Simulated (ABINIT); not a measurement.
# Ag3SI (Pm-3m): a self-consistent loop beyond G0W0, cycle by cycle, part 3 of 3

Wanted: G0W0 and self-consistent gaps of Ag3SI (Pm-3m), with the cost of the cycles.

ABINIT 10.8.3; PBEsol and many-body steps on it, plane waves. Known limits of the many-body steps: not at the basis limit; d shell near the gap, gap tends to lie low; no spin-orbit coupling; coarse k mesh.

So far. Step 10 (evGW, cycle 1): Against G0W0 in ABINIT (2×2×2 mesh, 112 bands, screening to 106.1 eV, Godby-Needs plasmon pole), the gap moves by +0.241 eV. Step 13 (evGW, cycle 2): Against the cycle before, the gap moves by +0.016 eV.

## (15) Screening, 2×2×2 mesh, 112 bands, screening to 106.1 eV

This step: RPA screening on PBEsol from quasiparticle energies, plane waves, norm-conserving pseudopotentials.

Contents of run.abi:

```
acell 3*1.0 Angstrom
rprim 
  4.890000000000 0.000000000000 0.000000000000
  0.000000000000 4.890000000000 0.000000000000
  0.000000000000 0.000000000000 4.890000000000
ntypat 3
znucl 47 16 53
natom 5
typat 1 1 1 2 3
xred 
  0.500000000000 0.500000000000 0.000000000000
  0.000000000000 0.500000000000 0.500000000000
  0.500000000000 0.000000000000 0.500000000000
  0.500000000000 0.500000000000 0.500000000000
  0.000000000000 0.000000000000 0.000000000000
pp_dirpath "pseudos"
pseudos "Ag.upf, S.upf, I.upf"
ecut 37
ngkpt 2 2 2
nshiftk 1
shiftk 0 0 0
kptopt 1
chksymbreak 0
istwfk *1
occopt 1
irdwfk 1
optdriver 3
nband 112
ecuteps 3.9
inclvkb 2
awtr 1
symchi 1
irdqps 1
gwcalctyp 10
nqptdm 3
qptdm 
  0.5000000000 0.0000000000 0.0000000000
  0.5000000000 0.5000000000 0.0000000000
  0.5000000000 0.5000000000 0.5000000000
indata_prefix "in"
outdata_prefix "out"
tmpdata_prefix "tmp"
```

Contents of mrgscr.stdin:

```
2
merged
q0_SCR
out_SCR
1
```

Launch:

```console
$ OMP_NUM_THREADS=1 mpirun -n 4 abinit run.abi > log; mrgscr < mrgscr.stdin
```

Numbers of over 12 decimals in the logs are rounded to 6 here.

Output:

```text
.Version 10.8.3 of ABINIT. v10.8.2 released Aug 2026.

 Symmetries : space group Pm -3 m (#221); Bravais cP (primitive cubic)
[... echo of the input left out ...]
== DATASET  1 ==================================================================
-   mpi_nproc: 4, omp_nthreads: 1 (-1 if OMP is not activated)

--- !DatasetInfo
iteration_state: {dtset: 1, }
dimensions: {natom: 5, nkpt: 4, mband: 112, nsppol: 1, nspinor: 1, nspden: 1, mpw: 8480, }
cutoff_energies: {ecut:  37.0, pawecutdg:  -1.0, }
[...]
q-point number  1        q = ( 0.500000, 0.000000, 0.000000) [r.l.u.]
--------------------------------------------------------------------------------
[... chi0 elements left out ...]
  Average fulfillment of the sum rule on Im[epsilon] for q-point    2 :     48.52  [%]

--------------------------------------------------------------------------------
  q-point number  2        q = ( 0.500000, 0.500000, 0.000000) [r.l.u.]
--------------------------------------------------------------------------------
[... chi0 elements left out ...]
  Average fulfillment of the sum rule on Im[epsilon] for q-point    3 :     45.86  [%]

 [... 1 further q-points ...]
```

Elapsed: 9.7 s, on 4 MPI ranks of Arm Neoverse V2, shared host; peak memory 1.1 GiB.

Numbers from this step:

```
plasma frequency                    : 28.73 eV
plane waves in the screening matrix : 257
```

This screening reads the quasiparticle levels of the cycle before.

## (16) evGW, cycle 3

This step: evGW on PBEsol, plane waves, norm-conserving pseudopotentials.

run.abi, as its differences from that of step 15:

```diff
@@ -26,12 +26,10 @@
 irdwfk 1
-optdriver 3
+optdriver 4
 nband 112
-ecuteps 3.9
-inclvkb 2
-awtr 1
-symchi 1
-irdqps 1
 gwcalctyp 10
-nqptdm 3
-qptdm 
+ecutsigx 37
+symsigma 1
+nkptgw 4
+kptgw 
+  0.0000000000 0.0000000000 0.0000000000
   0.5000000000 0.0000000000 0.0000000000
@@ -39,2 +37,11 @@
   0.5000000000 0.5000000000 0.5000000000
+bdgw 
+  15 47
+  15 47
+  15 47
+  15 47
+ecuteps 3.9
+irdscr 1
+ppmodel 1
+irdqps 1
 indata_prefix "in"
```

Launch:

```console
$ OMP_NUM_THREADS=1 mpirun -n 4 abinit run.abi > log
```

Output:

```text
.Version 10.8.3 of ABINIT. v10.8.2 released Aug 2026.

 Symmetries : space group Pm -3 m (#221); Bravais cP (primitive cubic)
[... echo of the input left out ...]
== DATASET  1 ==================================================================
-   mpi_nproc: 4, omp_nthreads: 1 (-1 if OMP is not activated)

--- !DatasetInfo
iteration_state: {dtset: 1, }
dimensions: {natom: 5, nkpt: 4, mband: 112, nsppol: 1, nspinor: 1, nspden: 1, mpw: 8480, }
cutoff_energies: {ecut:  37.0, pawecutdg:  -1.0, }
[...]
.  kptgw no:  2; Maximum DeltaE = (   0.006   0.000) for band index: 32
.  kptgw no:  3; Maximum DeltaE = (  -0.003   0.002) for band index: 15
.  kptgw no:  4; Maximum DeltaE = (  -0.003  -0.000) for band index: 29

== END DATASET(S) ==============================================================
================================================================================

 -outvars: echo values of variables after computation  --------
           etotal      0.0000000000E+00
            nband         112
             nkpt           4
          spgroup         221
 [... the other variables as echoed above ...]

 Calculation completed.
```

Run time: 69 s. Hardware: 4 MPI ranks; peak memory 2.5 GiB; 4.6 min of CPU time.

Numbers from this step:

| Property | Result |
| --- | --- |
| quasiparticle gap on the mesh | 1.641 eV |
| gap of the density functional on the mesh | 0.6743 eV |
| k of the valence top | 0.5, 0.5, 0 |
| k of the conduction bottom | 0, 0, 0 |
| least direct quasiparticle gap on the computed points | 1.887 eV |

Against the cycle before, the gap moves by +0.008 eV.

## (17) Side by side

Times are wall times on 4 MPI ranks of Arm Neoverse V2, shared host, good to a factor of about two. A run's time includes the screening step that it read.

```tsv
run	mesh	bands	screening cutoff (eV)	DFT gap (eV)	gap on the mesh (eV)	direct (eV)	ε∞ used	time
G0W0	2×2×2	112	106.1	0.674	1.376	1.598	22.49	37 s
evGW0, cycle 1	2×2×2	112	106.1	0.674	1.550	1.759	22.49	99 s
evGW0, cycle 2	2×2×2	112	106.1	0.674	1.468	1.694	22.49	97 s
evGW0, cycle 3	2×2×2	112	106.1	0.674	1.475	1.697	22.49	97 s
evGW, cycle 1	2×2×2	112	106.1	0.674	1.617	1.856	15.41	96 s
evGW, cycle 2	2×2×2	112	106.1	0.674	1.633	1.877	14.67	100 s
evGW, cycle 3	2×2×2	112	106.1	0.674	1.641	1.887	14.57	98 s
```

## (18) Outcome

```json
{
 "G0W0": "1.376 eV",
 "evGW0, cycle 1": "1.550 eV",
 "evGW0, cycle 2": "1.468 eV",
 "evGW0, cycle 3": "1.475 eV",
 "evGW, cycle 1": "1.617 eV",
 "evGW, cycle 2": "1.633 eV",
 "evGW, cycle 3": "1.641 eV",
 "known limits": "not at the basis limit; d shell near the gap, gap tends to lie low; no spin-orbit coupling; coarse k mesh"
}
```

Only the bands that the input lists are updated; the others, empty or deep, keep the functional's energies or take a rigid shift. The evGW loop starts from the last levels of evGW0, so its cycles and time come on top of those. evGW0 ends at 1.47 eV, +0.10 eV from G0W0, after 3 cycles that took 3.4 min beside the first screening; the last moved the gap by 0.007 eV. evGW ends at 1.64 eV, +0.26 eV from G0W0, after 3 cycles that took 4.9 min beside the first screening; the last moved the gap by 0.008 eV. The first cycle of evGW0 takes the full correction, without the factor Z, so it overshoots the one-shot value. Bands and cutoff are finite, so the gap is not at the basis limit. The miss can reach some tenths of an eV and take either sign; the mesh is an error of its own. The 2×2×2 mesh is coarse for this cell, which bears on the long-range parts of exchange and screening. In the updated screening the q = 0 part is built from Kohn-Sham bands under a rigid shift, the other q from the quasiparticle levels. A d shell, filled or nearly so, lies near the gap. One-shot GW converges very slowly in bands there, not always from below, and on a semilocal start the gap tends to come out low; starts rich in exact exchange can overshoot instead. The many-body steps are scalar-relativistic: spin-orbit coupling is not in them.

[Paths, hosts, dates, memory and timing lines, banners, echoed tables and standing remarks are left out of the program output.]

[Logs are printed without paths, hosts, clocks, repeated set-up lines and the standing remarks that a program may print on its own settings, such as how far it seeks lower states.]

[Runs of the session that timed out or met a known fault of the program may be left out.]

[Hosts, paths, dates, database ids (printed as entryN), source tags and the programs' standing remarks are cut or masked in the printed files.]

[G0W0 gaps are taken among the corrected bands and points alone; a level outside them can change the order at an edge.]

[Where the unnamed code stands beside ABINIT at settings called matched, ABINIT's density can come from a denser mesh and the files from another edition; pairs whose starting gaps differed by over 0.03 eV were left out, so agreement reads better than it is.]
